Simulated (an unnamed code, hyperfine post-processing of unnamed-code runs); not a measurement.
**Muon sites in KNiF3**

Aim: the sites at which an implanted muon comes to rest in KNiF3, and what a muon-spin experiment would see there. The muon is a hydrogen atom in the runs.

Calculated with the unnamed code; DFT, PBE+U, plane-wave PAW, PAW set soft_2, collinear spin, scalar-relativistic.

The database entry behind the starting cell differs from later determinations by our own check (about 0.35 % short), so it need not match the best structure at ambient conditions.

### 1. Set-up

Symmetry: Pm-3m, No. 221, cubic system. Conventional cell: a = 4.000 Å, b = 4.000 Å, c = 4.000 Å, α = 90.00°, β = 90.00°, γ = 90.00°. Nearest to Ni lie 6 F at 2.00 Å. Nearest to K lie 12 F at 2.83 Å. F has 2 Ni at 2.00 Å and 4 K at 2.83 Å nearest. Farther neighbours and most contacts between anions are not listed.

The magnetic order is assumed, not searched for: a collinear antiferromagnetic pattern that fits the cell.

### 2. The host

The host is run first, to get the moments from which the muon runs start.

input.yaml reads:

```yaml
crystal:
  lattice:
    - [4.0, 4.0, 4.0]
    - [4.0, -4.0, -4.0]
    - [4.0, 4.0, -4.0]
  atoms:
    - { symbol: Ni, position: [0.5, 0.0, 0.0], spin: 2.0 }
    - { symbol: Ni, position: [0.5, 0.5, 0.5], spin: -2.0 }
    - { symbol: Ni, position: [0.0, 0.5, 0.0], spin: 2.0 }
    - { symbol: Ni, position: [0.0, 0.0, 0.5], spin: -2.0 }
    - { symbol: K, position: [0.0, 0.0, 0.0] }
    - { symbol: K, position: [0.0, 0.5, 0.5] }
    - { symbol: K, position: [0.5, 0.5, 0.0] }
    - { symbol: K, position: [0.5, 0.0, 0.5] }
    - { symbol: F, position: [0.5, 0.25, 0.75] }
    - { symbol: F, position: [0.5, 0.75, 0.25] }
    - { symbol: F, position: [0.0, 0.75, 0.75] }
    - { symbol: F, position: [0.0, 0.25, 0.25] }
    - { symbol: F, position: [0.25, 0.75, 0.0] }
    - { symbol: F, position: [0.25, 0.25, 0.5] }
    - { symbol: F, position: [0.75, 0.25, 0.0] }
    - { symbol: F, position: [0.75, 0.75, 0.5] }
    - { symbol: F, position: [0.25, 0.0, 0.25] }
    - { symbol: F, position: [0.25, 0.5, 0.75] }
    - { symbol: F, position: [0.75, 0.5, 0.25] }
    - { symbol: F, position: [0.75, 0.0, 0.75] }
magnetization:
  spin_polarized: true
kpoints:
  mp_grid: { grid: [2, 2, 2] }
scf:
  lower_state_search: "off"
  occupations: { method: fermi_dirac, width: 0.05 }
hamiltonian:
  xc: pbe
  hubbard: [{ species: Ni, l: d, u_eff: 6 }]
output:
  efg:
    contact_densities: true
    quadrupole_moments_barn: { Ni: 0.162, K: 0.0603 }
  forces: true
```

Launch:

```
dft run input.yaml --threads 4 --pin off --max-ram 8192MiB --backend cpu --events-out ev --progress --plain --runs-dir out
```

Numbers of over 12 decimals in the logs are rounded to 6 here.

The program printed:

```text
[...]
Engine: dft, aarch64-unknown-linux-gnu
Pseudopotentials: kind: paw
Pseudopotential: Ni, paw, valence charge 18, recommended cutoff 420 eV (normal), Ni.paw
Pseudopotential: K, paw, valence charge 9, recommended cutoff 420 eV (normal), K.paw
Pseudopotential: F, paw, valence charge 7, recommended cutoff 420 eV (normal), F.paw
Functional definition: PBE
  parameter kappa = 0.804
  parameter beta = 0.066725
  exchange = pbe_x(kappa = kappa, mu = beta*pi^2/3)
  correlation = pbe_c(beta = beta)
Crystal: 20 atoms, lattice volume = 256.000 Å³
Basis set: ecut = 420 eV, 5017 PW (Γ), exchange–correlation on 96×96×96 points (8 copies of the dense FFT grid, shifted against one another)
Bands: 120, of which v1, the nominal top of the filled ones, is band 96 counted from 1 (95 counted from 0)
Symmetry: 32 space group operations
Space group: P4/mmm (ITA 123), of the structure as read, at distance tolerance 6.3e-5 Å
[...]
atom   7  K      0.00000000    -0.00000000    -0.00000000
  atom   8  K      0.00000000     0.00000000     0.00000000
[...]
atom  17  F      0.00000000    -0.00000000     0.00000000
  atom  18  F     -0.00000000     0.00000000    -0.00000000
  atom  19  F      0.00000000    -0.00000000     0.00000000
  atom  20  F     -0.00000000     0.00000000    -0.00000000
  max |Σ_I F_I| component: 4.52e-26 eV/Å
--- PAW observables at the nuclei: V_zz in 10²¹ V/m², potentials from the cell's mean, atoms counted from 1 ---
[...]
atom   3  Ni V_zz =    +0.186205   η = 0.0000   by run symmetry: allowed   C_q = +0.7294 MHz
            electrostatic potential = -3564.221362 V   contact ρ = 130383.526804 e/Å³   contact ρ_s (e/Å³): all electrons -2.499970, valence +2.789846
  atom   4  Ni V_zz =    +0.186205   η = 0.0000   by run symmetry: allowed   C_q = +0.7294 MHz
            electrostatic potential = -3564.221362 V   contact ρ = 130383.526804 e/Å³   contact ρ_s (e/Å³): all electrons +2.499970, valence -2.789846
[...]
Occupation matrices written to <dir>
[key lines of the parts left out:]
SCF converged after 13 iterations
Magnetization: 0.0000 μB (96.0000 up, 96.0000 down)
Free energy (F): -39217.775557 eV
Fermi energy:    7.073625 eV
```

Wall time 4.3 s (4 threads of Arm Neoverse V2, shared host); peak memory 0.94 GiB; 15 s of CPU time.

The magnetic ions carry 1.74 μB in their spheres.

The cell carries a net spin moment of 0.00 μB and an absolute one of 7.77 μB, so the moments cancel.

### 3. Start at (0.004, 0.253, 0.756), cell charge +1

The muon is put into a void, 1.95 Å from the nearest atom. The cell has one electron fewer, as for a bare positive muon.

Edit input.yaml of step 2 so:

```diff
@@ -6,6 +6,6 @@
   atoms:
-    - { symbol: Ni, position: [0.5, 0.0, 0.0], spin: 2.0 }
-    - { symbol: Ni, position: [0.5, 0.5, 0.5], spin: -2.0 }
-    - { symbol: Ni, position: [0.0, 0.5, 0.0], spin: 2.0 }
-    - { symbol: Ni, position: [0.0, 0.0, 0.5], spin: -2.0 }
+    - { symbol: Ni, position: [0.5, 0.0, 0.0], spin: 1.7 }
+    - { symbol: Ni, position: [0.5, 0.5, 0.5], spin: -1.7 }
+    - { symbol: Ni, position: [0.0, 0.5, 0.0], spin: 1.7 }
+    - { symbol: Ni, position: [0.0, 0.0, 0.5], spin: -1.7 }
     - { symbol: K, position: [0.0, 0.0, 0.0] }
@@ -26,4 +26,6 @@
     - { symbol: F, position: [0.75, 0.0, 0.75] }
+    - { symbol: H, position: [0.00375, 0.2525, 0.75625] }
 magnetization:
   spin_polarized: true
+total_charge: 1
 kpoints:
@@ -41 +43,5 @@
   forces: true
+# [... lines on directions and stored grids left out ...]
+relax:
+  f_tol: 0.03
+  max_steps: 35
```

The program printed:

```text
[...]
Crystal: 21 atoms, lattice volume = 256.000 Å³
Basis set: ecut = 420 eV, 5017 PW (Γ), exchange–correlation on 96×96×96 points (8 copies of the dense FFT grid, shifted against one another)
Bands: 121, of which v1, the nominal top of the filled ones, is band 96 counted from 1 (95 counted from 0)
Symmetry: 1 space group operations
[...]
k-points: 8
[...]
Starting moments: Σ|m| = 6.8 μB on 4 of 21 sites
Starting magnetic order: compensated ferrimagnet; no operation exchanges its spin sublattices
[...]
SCF iter   1: F=—  HF=-39321.343079 eV  |F-HF|=—  |Δ(HF+E_count)|=         —  Δρ=2.59e-1 (↑2.59e-1 ↓2.59e-1)  dr2=4.56e2  dr2_m=2.21e1  M=0.002 μB ∫|m|=0.337 μB  β_m=0.30  ethr=3.10e-3  ⟨swp⟩=6.8  Hψ=7839  notcnv=0  defer=122
[...]
SCF iter   6: F=—  HF=-39233.728217 eV  |F-HF|=—  |Δ(HF+E_count)|=    1.91e0  Δρ=8.28e-3 (↑8.28e-3 ↓8.18e-3)  dr2=4.64e-1  dr2_m=2.28e-2  M=0.000 μB ∫|m|=7.670 μB  β_m=0.30  ethr=2.51e-4  ⟨swp⟩=3.0  Hψ=3658  notcnv=0  defer=318
[...]
spin-set hold released at iteration 6 (site moments contracting): the magnetisation degrees of freedom join the quasi-Newton model from the next iteration; the mixer history was flushed
SCF iter   7: F=—  HF=-39234.966942 eV  |F-HF|=—  |Δ(HF+E_count)|=    1.24e0  Δρ=5.56e-3 (↑5.56e-3 ↓5.56e-3)  dr2=1.95e-1  dr2_m=2.97e-2  M=0.000 μB ∫|m|=7.709 μB  β_m=0.65  ethr=2.42e-4  ⟨swp⟩=2.1  Hψ=3205  notcnv=0  defer=318
[...]
SCF iter  13: F=-39236.366196 eV  HF=-39236.366207 eV  |F-HF|=1.13e-5  |Δ(HF+E_count)|=   7.25e-6  Δρ=4.78e-5 (↑4.78e-5 ↓4.76e-5)  dr2=1.63e-5  dr2_m=1.45e-7  M=0.000 μB ∫|m|=7.804 μB  ethr=1.17e-8  ⟨swp⟩=9.0  Hψ=15340  notcnv=0
SCF 1 converged in 13 iterations: F = -39236.366196 eV  dr2 = 1.63e-5
[...]
relax step   1: F+E_penalty+E_count = -39236.36619602 eV  Δ(F+E_penalty+E_count) = +0.000e0 eV  max|allowed force component| = 1.831e0 eV/Å  Δτ_max = 0.0000 Å  (13 SCF iters, dr2 threshold 2.25e-5 eV, accepted)
[...]
relax step   2: F+E_penalty+E_count = -39237.43413480 eV  Δ(F+E_penalty+E_count) = -1.068e0 eV  max|allowed force component| = 1.388e0 eV/Å  Δτ_max = 0.1948 Å  (7 SCF iters, dr2 threshold 1.00e-4 eV, accepted)
[...]
relax step   5: F+E_penalty+E_count = -39239.16696526 eV  Δ(F+E_penalty+E_count) = -3.924e-1 eV  max|allowed force component| = 2.284e0 eV/Å  Δτ_max = 0.1961 Å  (6 SCF iters, dr2 threshold 1.00e-4 eV, accepted)
[...]
Free energy (F): -39239.781646 eV
[...]
Internal energy: -39239.781646 eV  (E = F + TS)
E sigma→0 (E₀):  -39239.781646 eV
Fermi energy:    7.081666 eV
[...]
--- Forces (eV/Å), atoms counted from 1 ---
  atom   1  Ni     0.00056211     0.00007938     0.00430950
  atom   2  Ni     0.00028003     0.00005524     0.00025195
  atom   3  Ni     0.00026284     0.00012897     0.00543430
  atom   4  Ni     0.00273653     0.00004895    -0.01021009
  atom   5  K     -0.00415241    -0.01868646     0.00515210
  atom   6  K     -0.00467321     0.01856554     0.00569209
  atom   7  K      0.00536520    -0.00002618    -0.00137802
  atom   8  K      0.00539046    -0.00007644    -0.00145109
[...]
atom  18  F     -0.00758567     0.00013390     0.02182848
  atom  19  F     -0.00298625     0.00006136     0.00263594
  atom  20  F      0.00223410    -0.00036902    -0.00169057
  atom  21  H      0.01632253    -0.00022164    -0.02005143
  max |Σ_I F_I| component: 3.87e-5 eV/Å
[...]
atom   1  Ni V_zz =    +3.701421   η = 0.1948   by run symmetry: allowed   C_q = +14.4990 MHz
[...]
atom   4  Ni V_zz =    +0.948367   η = 0.4275   by run symmetry: allowed   C_q = +3.7149 MHz
[...]
--- Band table (eV; the first three rows and the last of 16) ---
[...]
Occupation matrices written to <dir>
--- Relaxed structure (9 steps of the walk, 9 accepted, 0 SCFs on fresh bases) ---
  F+E_penalty+E_count = -39239.78164553 eV   max|allowed force component| = 2.289e-2 eV/Å
  atoms:
    - { symbol: Ni, position: [0.505505, -0.00177993, -0.00693033] }
    - { symbol: Ni, position: [0.495218, 0.492638, 0.497769] }
    - { symbol: Ni, position: [-0.00130898, 0.511353, 0.013000] }
    - { symbol: Ni, position: [-0.000273933, -0.00348095, 0.497141] }
    - { symbol: K, position: [-0.000183898, -0.034224, 0.016507] }
    - { symbol: K, position: [-0.000179105, 0.516042, 0.466351] }
    - { symbol: K, position: [0.499084, 0.498880, -0.000925291] }
    - { symbol: K, position: [0.499119, -0.00215737, 0.500118] }
    - { symbol: F, position: [0.500356, 0.251337, 0.751595] }
    - { symbol: F, position: [0.500116, 0.751507, 0.251483] }
    - { symbol: F, position: [-0.000639062, 0.741542, 0.750458] }
    - { symbol: F, position: [-0.000701857, 0.249562, 0.242690] }
    - { symbol: F, position: [0.260213, 0.751033, -0.00892189] }
    - { symbol: F, position: [0.243888, 0.245501, 0.502091] }
    - { symbol: F, position: [0.804854, 0.256570, -0.047859] }
    - { symbol: F, position: [0.739247, 0.743007, 0.504005] }
    - { symbol: F, position: [0.263031, 0.00622652, 0.243426] }
    - { symbol: F, position: [0.202937, 0.458572, 0.756121] }
    - { symbol: F, position: [0.737112, 0.488580, 0.251689] }
    - { symbol: F, position: [0.750508, -0.00389242, 0.746159] }
    - { symbol: H, position: [0.00584863, 0.335682, 0.830284] }
[key lines of the parts left out:]
SCF converged after 13 iterations
Magnetization: 0.0000 μB (96.0000 up, 96.0000 down)
```

It took 82 s on 4 threads; peak memory 1.3 GiB.

Relaxation path:

```csv
step,energy less that of the first step (eV),largest force component (eV/Å)
1,0.0000,1.8313
2,-1.0679,1.3882
3,-1.8159,1.3554
4,-2.4084,2.2734
5,-2.8008,2.2841
6,-3.1583,0.6670
7,-3.3091,0.5199
8,-3.4124,0.0956
9,-3.4155,0.0229
```

The atoms that moved most (Å):

```
atom      dx      dy      dz  length
 H21   0.637  -0.028  -0.620   0.890
 F15   0.054   0.002   0.385   0.388
 F18  -0.329   0.002  -0.047   0.333
  K5  -0.072   0.202   0.070   0.226
  K6  -0.071  -0.199   0.070   0.223
 Ni3   0.092   0.001  -0.103   0.138
 F19  -0.090   0.001  -0.013   0.091
 F17   0.051   0.001   0.054   0.074
```

The relaxed structure:

```cif
data_structure
_symmetry_space_group_name_H-M 'P 1'
_symmetry_Int_Tables_number 1
_cell_length_a 6.9282
_cell_length_b 6.9282
_cell_length_c 6.9282
_cell_angle_alpha 70.529
_cell_angle_beta 70.529
_cell_angle_gamma 109.471
_cell_volume 256.00
loop_
_atom_site_label
_atom_site_type_symbol
_atom_site_fract_x
_atom_site_fract_y
_atom_site_fract_z
_atom_site_occupancy
Ni1 Ni 0.50551 0.99822 0.99307 1
Ni2 Ni 0.49522 0.49264 0.49777 1
Ni3 Ni 0.99869 0.51135 0.01300 1
Ni4 Ni 0.99973 0.99652 0.49714 1
K5 K 0.99982 0.96578 0.01651 1
K6 K 0.99982 0.51604 0.46635 1
K7 K 0.49908 0.49888 0.99907 1
K8 K 0.49912 0.99784 0.50012 1
F9 F 0.50036 0.25134 0.75159 1
F10 F 0.50012 0.75151 0.25148 1
F11 F 0.99936 0.74154 0.75046 1
F12 F 0.99930 0.24956 0.24269 1
F13 F 0.26021 0.75103 0.99108 1
F14 F 0.24389 0.24550 0.50209 1
F15 F 0.80485 0.25657 0.95214 1
F16 F 0.73925 0.74301 0.50401 1
F17 F 0.26303 0.00623 0.24343 1
F18 F 0.20294 0.45857 0.75612 1
F19 F 0.73711 0.48858 0.25169 1
F20 F 0.75051 0.99611 0.74616 1
H21 H 0.00585 0.33568 0.83028 1
```

Nearest to the muon at the end: F 1.15 Å, F 1.16 Å, Ni 2.03 Å, K 2.43 Å, K 2.43 Å, F 2.70 Å. Contact field -0.009 T.

Local field by direction of the up moments, on the Cartesian axes of the input's lattice (dipolar tensor of the spin density, contact field, Lorentz field 0.000 T):

```csv
moments along,dipolar field (T),|B| (T),precession (MHz)
x,"0.199, 0.000, -0.241",0.307,41.6
y,"0.000, -0.225, 0.000",0.234,31.7
z,"-0.241, 0.000, 0.026",0.241,32.7
```

The relaxation ends 163 meV an atom lower, with a largest force component of 0.023 eV/Å.

### 4. Start at (0.625, 0.250, 0.875), cell charge +1

The muon is put 1.41 Å from its nearest atom, a rough guess at a bonding site. The cell has one electron fewer, as for a bare positive muon.

Edit input.yaml of step 3 so:

```diff
@@ -26,3 +26,3 @@
     - { symbol: F, position: [0.75, 0.0, 0.75] }
-    - { symbol: H, position: [0.00375, 0.2525, 0.75625] }
+    - { symbol: H, position: [0.625, 0.25, 0.875] }
 magnetization:
```

The program printed:

```text
[...]
Crystal: 21 atoms, lattice volume = 256.000 Å³
Basis set: ecut = 420 eV, 5017 PW (Γ), exchange–correlation on 96×96×96 points (8 copies of the dense FFT grid, shifted against one another)
Bands: 121, of which v1, the nominal top of the filled ones, is band 96 counted from 1 (95 counted from 0)
Symmetry: 2 space group operations
[...]
k-points: 6 of 8
[...]
Starting moments: Σ|m| = 6.8 μB on 4 of 21 sites
[...]
SCF iter   1: F=—  HF=-39322.880813 eV  |F-HF|=—  |Δ(HF+E_count)|=         —  Δρ=2.58e-1 (↑2.58e-1 ↓2.58e-1)  dr2=4.54e2  dr2_m=2.21e1  M=-0.007 μB ∫|m|=0.359 μB  β_m=0.30  ethr=3.10e-3  ⟨swp⟩=6.7  Hψ=5993  notcnv=0  defer=98
[...]
- { symbol: Ni, position: [-0.00240004, -0.00509579, 0.502696] }
    - { symbol: K, position: [-0.00444199, -0.0096529, 0.00479437] }
    - { symbol: K, position: [0.027725, 0.506869, 0.472103] }
    - { symbol: K, position: [0.478972, 0.506869, 0.020856] }
    - { symbol: K, position: [0.495141, -0.0096529, 0.505211] }
    - { symbol: F, position: [0.538115, 0.276278, 0.761837] }
    - { symbol: F, position: [0.503772, 0.746468, 0.257304] }
    - { symbol: F, position: [-0.00444465, 0.743887, 0.751668] }
    - { symbol: F, position: [-0.010662, 0.240224, 0.249114] }
    - { symbol: F, position: [0.243172, 0.748136, -0.00496366] }
    - { symbol: F, position: [0.251093, 0.240067, 0.511026] }
    - { symbol: F, position: [0.737977, 0.277608, -0.039630] }
    - { symbol: F, position: [0.748446, 0.743388, 0.505058] }
    - { symbol: F, position: [0.252551, -0.0035761, 0.248080] }
    - { symbol: F, position: [0.242558, 0.485310, 0.757407] }
    - { symbol: F, position: [0.742717, 0.485310, 0.257249] }
    - { symbol: F, position: [0.744504, -0.0035761, 0.756127] }
    - { symbol: H, position: [0.660201, 0.321847, 0.838354] }
[key lines of the parts left out:]
SCF converged after 3 iterations
Magnetization: 0.0000 μB (96.0000 up, 96.0000 down)
Free energy (F): -39239.781911 eV
Fermi energy:    7.081495 eV
```

Elapsed: 78 s, on 4 threads; peak memory 1.2 GiB; 4.9 min of CPU time.

Step by step:

```csv
step,energy less that of the first step (eV),largest force component (eV/Å)
1,0.0000,4.2572
2,-0.8993,2.8074
3,-2.0817,0.8809
4,-2.2603,0.1698
5,-2.2717,0.1414
6,-2.2749,0.0460
7,-2.2754,0.0122
8,-2.2756,0.0118
9,-2.2756,0.0050
10,-2.2756,0.0037
11,-2.2756,0.0028
```

The run keeps the 2 symmetry operations that it works with, so distortions that break them were not tested.

The atoms that moved most (Å):

```
atom      dx      dy      dz  length
 H21   0.282  -0.293   0.000   0.407
 F15  -0.096  -0.317   0.000   0.331
  F9   0.305   0.095   0.000   0.319
 Ni1  -0.140   0.147   0.000   0.203
  K6   0.027  -0.028   0.195   0.199
  K7   0.027  -0.028  -0.195   0.199
 F14   0.009   0.088   0.000   0.089
 F12  -0.085  -0.007   0.000   0.086
```

The relaxed structure:

```xyz
21
Lattice="4.0000 4.0000 4.0000 4.0000 -4.0000 -4.0000 4.0000 4.0000 -4.0000" Properties=species:S:1:pos:R:3 pbc="T T T"
Ni    1.8596    2.1468    2.0000
Ni    6.0108    2.0282   -2.0000
Ni    1.9696   -2.0094   -2.0000
Ni    1.9808    2.0216   -2.0000
K    -0.0372    0.0400    0.0017
K     4.0268   -0.0282   -3.8050
K     4.0268   -0.0282   -0.1950
K     3.9628    4.0400   -0.0017
F     6.3049    4.0947   -2.0000
F     6.0302    0.0584   -2.0000
F     5.9644    0.0133   -6.0000
F     1.9147   -0.0071   -2.0000
F     3.9454   -2.0397   -2.0000
F     4.0087    2.0882   -2.0000
F     3.9038    1.6830    2.0000
F     7.9876    2.0405   -2.0000
F     1.9882    2.0168    0.0322
F     5.9411    2.0586   -4.0006
F     5.9411    2.0586    0.0006
F     5.9882    6.0168   -0.0322
H     7.2816    4.7068   -2.0000
```

Nearest to the muon at the end: F 1.15 Å, F 1.16 Å, Ni 2.02 Å, K 2.43 Å, K 2.43 Å, F 2.69 Å. Contact field -0.012 T.

Local field by direction of the up moments, on the Cartesian axes of the input's lattice (dipolar tensor of the spin density, contact field, Lorentz field 0.000 T):

| moments along | dipolar field (T) | \|B\| (T) | precession (MHz) |
| --- | --- | --- | --- |
| x | 0.210, -0.241, 0.000 | 0.312 | 42.2 |
| y | -0.241, 0.020, 0.000 | 0.241 | 32.7 |
| z | 0.000, 0.000, -0.230 | 0.242 | 32.8 |

The relaxation ends 108 meV an atom lower, with a largest force component of 0.0028 eV/Å.

### 5. The sites together

```csv
start,cell charge,energy above the lowest of this charge (eV),nearest atoms (Å),contact field (T),"precession, moments along x, y, z (MHz)"
1,+1,0.00,"F 1.15, F 1.16",-0.009,"41.6, 31.7, 32.7"
2,+1,0.00,"F 1.15, F 1.16",-0.012,"42.2, 32.7, 32.8"
```

### 6. Summary of results

```
lowest site found : F 1.15, F 1.16 Å; precession 42.2, 32.7, 32.8 MHz for moments along x, y, z
```

What this shows: The positive muon sits between two fluorines, the F–μ–F state. With the assumed pattern its spin would precess in zero field at 42, 33 or 33 MHz for moments along x, y or z. The field hangs on the pattern, which need not be the crystal's real order. Two starts end with the same nearest neighbours, probably on sites alike in the crystal; the cell's shape, the spin pattern and the force tolerance can still part their energies a little. Only a few starting points were tried, so a lower site may exist. The muon is held at rest: its zero-point motion, several tenths of an eV, can reorder sites and changes contact couplings. A charged cell sits in a uniform background, and the muon's images lie only 6.9 Å apart, which can shift site energies by tenths of an eV.

[Logs are printed without paths, hosts, clocks, repeated set-up lines and the standing remarks that a program may print on its own settings, such as how far it seeks lower states.]

[Hosts, paths, dates, database ids (printed as entryN), source tags and the programs' standing remarks are cut or masked in the printed files.]
